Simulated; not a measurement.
# BeH2O2 (model structure): what the settings do to the optical spectrum

Aim: to see which settings the spectrum of BeH2O2 (model structure) depends on, and what each costs. The structure is a model built here, which may or may not match a known phase.

Method: DFT, PBE, plane-wave PAW, default files, scalar-relativistic, independent-particle optical response without local fields.

This is a report of a sequence of runs, with most program output left out.

### 1. Starting point

The cell holds 5 atoms: 2 O, 1 Be and 2 H. Cell: a = 2.796 Å, b = 2.796 Å, c = 30.782 Å, α = 90.0°, β = 90.0°, γ = 59.8°. All Mg replaced by Be in a single layer of MgH2O2. Vacuum lies along c. The height across the vacuum is the one that the program set for its solve, not the one typed.

### 2. Relaxation

The structure was built or cut out here, so it is relaxed before any spectrum is computed.

This step: DFT, PBE, plane-wave PAW, default files, scalar-relativistic, relaxation.

input.yaml reads:

```yaml
crystal:
  lattice:
    - [2.79624638, 0.0, 0.0]
    - [1.40738726, 2.4162481, 0.0]
    - [0.0, 0.0, 19.97103023]
  atoms:
    - { symbol: O, position: [0.0, 0.0, 0.54618657] }
    - { symbol: O, position: [0.65815421, 0.65815421, 0.45381343] }
    - { symbol: Be, position: [0.32734111, 0.33081311, 0.5] }
    - { symbol: H, position: [0.91421383, 0.07616783, 0.58740036] }
    - { symbol: H, position: [0.58198638, 0.74394038, 0.41259964] }
  periodic: [true, true, false]
kpoints:
  mp_grid: { grid: [11, 11, 1] }
scf:
  occupations: { method: fermi_dirac, width: 0.05 }
hamiltonian:
  xc: pbe
  pseudopotentials: { kind: paw }
output:
  forces: true
  stress: true
relax:
  f_tol: 0.02
  max_steps: 50
  cell: {}
```

Run with:

```
> dft run input.yaml --threads 4 --pin off --max-ram 8192MiB --backend cpu --events-out ev --progress --plain --runs-dir out
```

Wall time 16 s (4 threads of Intel Xeon Platinum 8488C (Sapphire Rapids), shared host); peak memory 0.6 GiB; 57 s of CPU time.

With the open boundary the program solves in a cell lengthened to 30.8 Å along the normal; volumes below are of that cell.

Relaxation path:

```tsv
step	energy less that of the first step (eV)	largest force component (eV/Å)	volume (Å³)
1	0.0000	7.9490	207.98
2	-0.7921	1.3066	202.88
3	-0.8227	0.1632	204.83
4	-0.8311	0.3048	204.15
5	-0.8456	0.0165	203.84
6	-0.8456	0.0097	204.00
7	-0.8454	0.0475	204.20
8	-0.8455	0.0004	204.22
9*	-0.8420	0.0010	204.22
10	-0.8424	0.0017	203.93
11*	-0.8421	0.0016	203.93
```

Relaxation steps marked * repeat the geometry before them on a plane-wave basis chosen anew for their cell, so energy and pressure can jump there.

Forces are held to the 2 operations that the run works with; a distortion that breaks them can't arise in this run.

```tsv
cell as run	before	after	change
a (Å)	2.796	2.766	-1.1 %
b (Å)	2.796	2.766	-1.1 %
γ (°)	59.78	60.00	+0.4 %
```

The atoms that moved most (Å, along periodic axes as changes of fractional coordinates times the final cell, across vacuum about the mean position):

```tsv
atom	dx	dy	dz	length
H5	0.064	-0.117	-0.137	0.191
H4	0.069	-0.114	0.137	0.191
O2	-0.027	0.089	0.003	0.093
O1	-0.063	0.068	-0.003	0.093
Be3	-0.043	0.074	0.000	0.085
```

Final coordinates:

```xyz
5
Lattice="2.7659 -0.0052 0.0000 1.3876 2.3926 0.0000 0.0000 0.0000 30.7819" Properties=species:S:1:pos:R:3
O    -0.0628    0.0682   10.9045
O     2.7063    1.6599    9.0665
Be    1.3219    0.8638    9.9855
H     2.7028    0.0633   11.8679
H     2.7062    1.6603    8.1031
```

The relaxation ends with a largest force component of 0.0016 eV/Å.

### 3. Spectrum

With the density converged, the vertical transitions are summed over the zone.

This step: DFT, PBE, plane-wave PAW, default files, scalar-relativistic, independent-particle optical response without local fields.

input.yaml reads:

```yaml
crystal:
  lattice:
    - [2.7658638927, -0.005215965, 0.0]
    - [1.387588221, 2.3926197375, 0.0]
    - [0.0, 0.0, 18.76]
  atoms:
    - { symbol: O, position: [-0.0369737388, 0.028441555, 0.5489856516] }
    - { symbol: O, position: [0.629712657, 0.6951279508, 0.4510143484] }
    - { symbol: Be, position: [0.2964858057, 0.3616684063, 0.5] }
    - { symbol: H, position: [0.9628686688, 0.0285520747, 0.6003413084] }
    - { symbol: H, position: [0.6296021373, 0.6952855432, 0.3996586916] }
kpoints:
  mp_grid: { grid: [11, 11, 1] }
scf:
  occupations: { method: fixed }
hamiltonian:
  xc: pbe
  pseudopotentials: { kind: paw }
output:
  optics:
    e_range: [0, 12]
    de: 0.05
    sigma: 0.1
    nscf_kmesh: { grid: [16, 16, 1] }
    bands: { spectra_wanted_up_to: 12 }
```

Elapsed: 10 s, on 4 threads; peak memory 0.84 GiB; 38 s of CPU time.

This step gave:

```
static polarisability along x                         : 0.7737 Å
onset (0.5 % absorbance, or the direct gap if higher) : 2.526 eV
strongest absorbance peak                             : 11.35 eV
peak absorbance                                       : 6.855 %
least direct gap on the mesh                          : 2.526 eV
bands summed                                          : 28
spectra valid up to                                   : 16.38 eV
program's estimate of the k-sum error in Im epsilon   : 0.15 %
electrons in the f-sum                                : 7.044
```

Table of absorbance of the free sheet, E ∥ x or y by photon energy; read off at these points:

photon energy (eV), absorbance of the free sheet, E ∥ x or y (%) and a bar:
```
     2.00       0.00 
     2.50       0.39 ##
     3.00       0.53 ##
     3.50       0.45 ##
     4.00       0.49 ##
     4.50       0.39 ##
     5.00       0.41 ##
     5.50       0.43 ##
     6.00       0.77 ###
     6.50       0.70 ###
     7.00       0.70 ###
     7.50       1.01 ####
     8.00       1.17 #####
     8.50       1.29 ######
     9.00       1.70 #######
     9.50       3.64 ################
    10.00       4.05 ##################
    10.50       4.03 ##################
    11.00       4.49 ####################
    11.35       6.85 ##############################
    11.50       6.41 ############################
    12.00       6.74 ##############################
```

The absorbance of the free sheet, E ∥ x or y has its highest peak at 11.3 eV. 

### 4. Spin-orbit coupling

Does spin-orbit coupling matter here? It needs spinor wave functions, so it costs several times more.

This step: DFT, PBE, plane-wave PAW, default files, with spin-orbit coupling, independent-particle optical response without local fields.

input.yaml, as its differences from that of step 3:

```diff
@@ -17,3 +17,6 @@
   xc: pbe
-  pseudopotentials: { kind: paw }
+  pseudopotentials: { kind: paw_fr }
+magnetization:
+  noncollinear: true
+  spin_orbit: true
 output:
```

Run time: 55 s. Hardware: 4 threads; peak memory 1.7 GiB; 3.6 min of CPU time.

Read-outs, printed or worked out from the files:

| Item | Value |
| --- | --- |
| onset (0.5 % absorbance, or the direct gap if higher) | 2.522 eV |
| strongest absorbance peak | 11.36 eV |
| peak absorbance | 6.850 % |
| least direct gap on the mesh | 2.514 eV |
| bands summed | 55 |
| program's estimate of the k-sum error in Im epsilon | 0.16 % |
| electrons in the f-sum | 6.942 |

The runs together. Absorbance of the free sheet against photon energy; read off at these points:

```tsv
photon energy (eV)	base run (%)	spin-orbit coupling (%)
2.250	5.9e-5	7.0e-5
2.500	0.389	0.390
2.750	0.650	0.650
3.000	0.535	0.535
3.250	0.497	0.496
3.500	0.446	0.446
3.750	0.411	0.412
4.000	0.491	0.491
4.250	0.426	0.426
4.500	0.394	0.394
4.750	0.381	0.382
5.000	0.407	0.407
5.250	0.446	0.446
5.500	0.435	0.435
5.750	0.858	0.856
6.000	0.771	0.771
6.250	0.724	0.724
6.500	0.703	0.703
6.750	0.695	0.695
7.000	0.703	0.703
7.250	0.767	0.767
7.500	1.01	1.01
7.750	1.47	1.46
8.000	1.17	1.17
8.250	1.05	1.05
8.500	1.29	1.29
8.750	1.76	1.76
9.000	1.70	1.70
9.250	2.16	2.16
9.500	3.64	3.63
9.750	4.20	4.20
10.000	4.05	4.05
10.250	3.97	3.97
10.500	4.03	4.03
10.750	4.25	4.25
11.000	4.49	4.49
11.250	6.15	6.15
11.350	6.85	6.85
11.500	6.41	6.41
11.750	6.34	6.34
12.000	6.74	6.74
```

The static polarisability stays at 0.774 Å, the least direct gap goes from 2.53 to 2.51 eV and the onset hardly moves (2.526 to 2.522 eV), at 5.3 times the base run's time.

### 5. Biaxial strain, x +6.0 %, y +6.0 %

How does the response follow a deformation of the cell?

This step: DFT, PBE, plane-wave PAW, default files, scalar-relativistic, independent-particle optical response without local fields.

input.yaml reads:

```yaml
crystal:
  lattice:
    - [2.9318157262, -0.0055289229, 0.0]
    - [1.4708435142, 2.5361769217, 0.0]
    - [0.0, 0.0, 18.76]
  atoms:
    - { symbol: O, position: [-0.0369737388, 0.028441555, 0.5489856516] }
    - { symbol: O, position: [0.629712657, 0.6951279508, 0.4510143484] }
    - { symbol: Be, position: [0.2964858057, 0.3616684063, 0.5] }
    - { symbol: H, position: [0.9628686688, 0.0285520747, 0.6003413084] }
    - { symbol: H, position: [0.6296021373, 0.6952855432, 0.3996586916] }
kpoints:
  mp_grid: { grid: [10, 10, 1] }
scf:
  occupations: { method: fixed }
hamiltonian:
  xc: pbe
  pseudopotentials: { kind: paw }
output:
  optics:
    e_range: [0, 12]
    de: 0.05
    sigma: 0.1
    nscf_kmesh: { grid: [14, 14, 1] }
    bands: { spectra_wanted_up_to: 12 }
```

Wall time 9.5 s (4 threads); peak memory 0.83 GiB; 36 s of CPU time.

This step gave:

```
static polarisability along x                         : 0.7678 Å
onset (0.5 % absorbance, or the direct gap if higher) : 3.063 eV
least direct gap on the mesh                          : 3.063 eV
bands summed                                          : 29
spectra valid up to                                   : 16.15 eV
program's estimate of the k-sum error in Im epsilon   : 0.12 %
electrons in the f-sum                                : 6.787
```

The atoms keep their fractional positions in the strained cell; they aren't relaxed.

The runs together. Table of absorbance of the free sheet by photon energy; read off at these points:

```tsv
photon energy (eV)	base run (%)	biaxial strain, x +6.0 %, y +6.0 % (%)
2.00	0	0
2.50	0.389	0
3.00	0.535	0.270
3.50	0.446	0.709
4.00	0.491	0.644
4.50	0.394	0.708
5.00	0.407	0.558
5.50	0.435	0.584
6.00	0.771	0.678
6.50	0.703	1.17
7.00	0.703	1.12
7.50	1.01	1.48
8.00	1.17	2.28
8.50	1.29	2.06
9.00	1.70	3.91
9.50	3.64	4.99
10.00	4.05	4.80
10.50	4.03	5.35
11.00	4.49	7.12
11.35	6.85	6.11
11.50	6.41	6.62
12.00	6.74	8.40
```

The static polarisability goes from 0.774 to 0.768 Å, the least direct gap goes from 2.53 to 3.06 eV and the onset goes from 2.53 to 3.06 eV, at about the same cost.

### 6. A changed input

In this try the input is made faulty on purpose, to show what that does.

input.yaml, as its differences from that of step 5:

```diff
@@ -2,4 +2,4 @@
   lattice:
-    - [2.9318157262, -0.0055289229, 0.0]
-    - [1.4708435142, 2.5361769217, 0.0]
+    - [2.7658638927, -0.005215965, 0.0]
+    - [1.387588221, 2.3926197375, 0.0]
     - [0.0, 0.0, 18.76]
@@ -12,5 +12,7 @@
 kpoints:
-  mp_grid: { grid: [10, 10, 1] }
+  mp_grid: { grid: [11, 11, 1] }
 scf:
   occupations: { method: fixed }
+  max_iter: 2
+  convergence: { accept_max_iter: true }
 hamiltonian:
@@ -23,3 +25,3 @@
     sigma: 0.1
-    nscf_kmesh: { grid: [14, 14, 1] }
+    nscf_kmesh: { grid: [16, 16, 1] }
     bands: { spectra_wanted_up_to: 12 }
```

Elapsed: 9.6 s, on 4 threads; peak memory 0.84 GiB.

The run stopped without converging, so none of its numbers is a property of the system.

The fault put into the input: a ground state stopped after two or three iterations (scf.convergence = {"accept_max_iter": true}).

The cure is to go back to the base run's input.

### 7. Functional PBEsol

Another local or semilocal functional on the same cell shows how much of the result is the choice of functional.

This step: DFT, PBEsol, plane-wave PAW, default files, scalar-relativistic, independent-particle optical response without local fields.

input.yaml, as its differences from that of step 6:

```diff
@@ -15,6 +15,4 @@
   occupations: { method: fixed }
-  max_iter: 2
-  convergence: { accept_max_iter: true }
 hamiltonian:
-  xc: pbe
+  xc: pbesol
   pseudopotentials: { kind: paw }
```

Run time: 9.7 s. Hardware: 4 threads; peak memory 0.84 GiB.

This step gave:

- static polarisability along x: 0.7911 Å
- onset (0.5 % absorbance, or the direct gap if higher): 2.583 eV
- strongest absorbance peak: 11.31 eV
- peak absorbance: 7.125 %
- least direct gap on the mesh: 2.583 eV
- bands summed: 28
- spectra valid up to: 16.30 eV
- program's estimate of the k-sum error in Im epsilon: 0.16 %
- electrons in the f-sum: 7.157

The runs together. Table of absorbance of the free sheet by photon energy; read off at these points:

```tsv
photon energy (eV)	base run (%)	functional PBEsol (%)
2.00	0	0
2.50	0.389	0.145
3.00	0.535	0.561
3.50	0.446	0.484
4.00	0.491	0.529
4.50	0.394	0.425
5.00	0.407	0.441
5.50	0.435	0.476
6.00	0.771	0.813
6.50	0.703	0.744
7.00	0.703	0.744
7.50	1.01	1.07
8.00	1.17	1.29
8.50	1.29	1.52
9.00	1.70	1.95
9.50	3.64	4.08
10.00	4.05	4.15
10.50	4.03	4.16
11.00	4.49	4.68
11.30	6.69	7.12
11.35	6.85	7.02
11.50	6.41	6.45
12.00	6.74	6.60
```

The static polarisability goes from 0.774 to 0.791 Å, the least direct gap goes from 2.53 to 2.58 eV and the onset goes from 2.53 to 2.58 eV, at about the same cost.

### 8. Uniaxial strain, x +6.0 %

Deforming the cell changes overlaps and with them gaps and oscillator strengths.

This step: DFT, PBE, plane-wave PAW, default files, scalar-relativistic, independent-particle optical response without local fields.

input.yaml, as its differences from that of step 7:

```diff
@@ -2,4 +2,4 @@
   lattice:
-    - [2.7658638927, -0.005215965, 0.0]
-    - [1.387588221, 2.3926197375, 0.0]
+    - [2.9318157262, -0.005215965, 0.0]
+    - [1.4708435142, 2.3926197375, 0.0]
     - [0.0, 0.0, 18.76]
@@ -16,3 +16,3 @@
 hamiltonian:
-  xc: pbesol
+  xc: pbe
   pseudopotentials: { kind: paw }
@@ -23,3 +23,3 @@
     sigma: 0.1
-    nscf_kmesh: { grid: [16, 16, 1] }
+    nscf_kmesh: { grid: [14, 16, 1] }
     bands: { spectra_wanted_up_to: 12 }
```

It took 16 s on 4 threads; peak memory 1 GiB.

Numbers from this step:

```
static polarisability along x                         : 0.7818 Å
onset (0.5 % absorbance, or the direct gap if higher) : 2.858 eV
least direct gap on the mesh                          : 2.726 eV
bands summed                                          : 29
spectra valid up to                                   : 16.50 eV
program's estimate of the k-sum error in Im epsilon   : 0.21 %
electrons in the f-sum                                : 6.971
```

The atoms keep their fractional positions in the strained cell; they aren't relaxed.

The static polarisability goes from 0.774 to 0.782 Å, the least direct gap goes from 2.53 to 2.73 eV and the onset goes from 2.53 to 2.86 eV, at 1.5 times the base run's time.

### 9. Runs side by side

Missteps, static runs and runs along another axis are left out of this table.

Times are for 4 threads of Intel Xeon Platinum 8488C (Sapphire Rapids), shared host. Results by setting:

```tsv
no.	run	least direct gap on the mesh (eV)	onset (0.5 % absorbance, or the direct gap if higher) (eV)	static polarisability along x (Å)	time	memory (GiB)
1	spectrum	2.526	2.526	0.7737	10 s	0.84
2	spin-orbit coupling	2.514	2.522	0.7737	55 s	1.7
3	biaxial strain, x +6.0 %, y +6.0 %	3.063	3.063	0.7678	9.5 s	0.83
4	functional PBEsol	2.583	2.583	0.7911	9.7 s	0.84
5	uniaxial strain, x +6.0 %	2.726	2.858	0.7818	16 s	1.0
```

### 10. Summary of results

```json
{
  "static polarisability along x": "0.774 Å",
  "onset (0.5 % absorbance, or the direct gap if higher)": "2.53 eV",
  "strongest absorbance peak": "11.4 eV",
  "peak absorbance": "6.85 %"
}
```

What this shows: The static polarisability, missteps apart, moves most in “functional PBEsol” (+2 %) and “uniaxial strain, x +6.0 %” (+1 %). It changes by under 1 % in “biaxial strain, x +6.0 %, y +6.0 %” and “spin-orbit coupling”. In the base run the highest peak of the absorbance is 6.9 % of normally incident light, at 11.35 eV (E ∥ x, up to 12 eV). Across the runs of step 9 the least direct gap on the mesh runs from 2.51 eV (spin-orbit coupling) to 3.06 eV (biaxial strain, x +6.0 %, y +6.0 %), while the wall time spans a factor of 5.7. Excitons and phonon-assisted transitions are missing, and so are local fields; PBE gaps are as a rule too small, which pulls the onset down and the polarisability up. In the base run ε includes the program's bounded estimate of what the bands above those summed add. In the base run the cell is 18.8 Å high, and the in-plane polarisability is (ε − 1) times that height over 4π; a run in another cell uses its own height.

[Logs are printed without paths, hosts, clocks, repeated set-up lines and the standing remarks that a program may print on its own settings, such as how far it seeks lower states.]

[Hosts, paths, dates, database ids (printed as entryN), source tags and the programs' standing remarks are cut or masked in the printed files.]
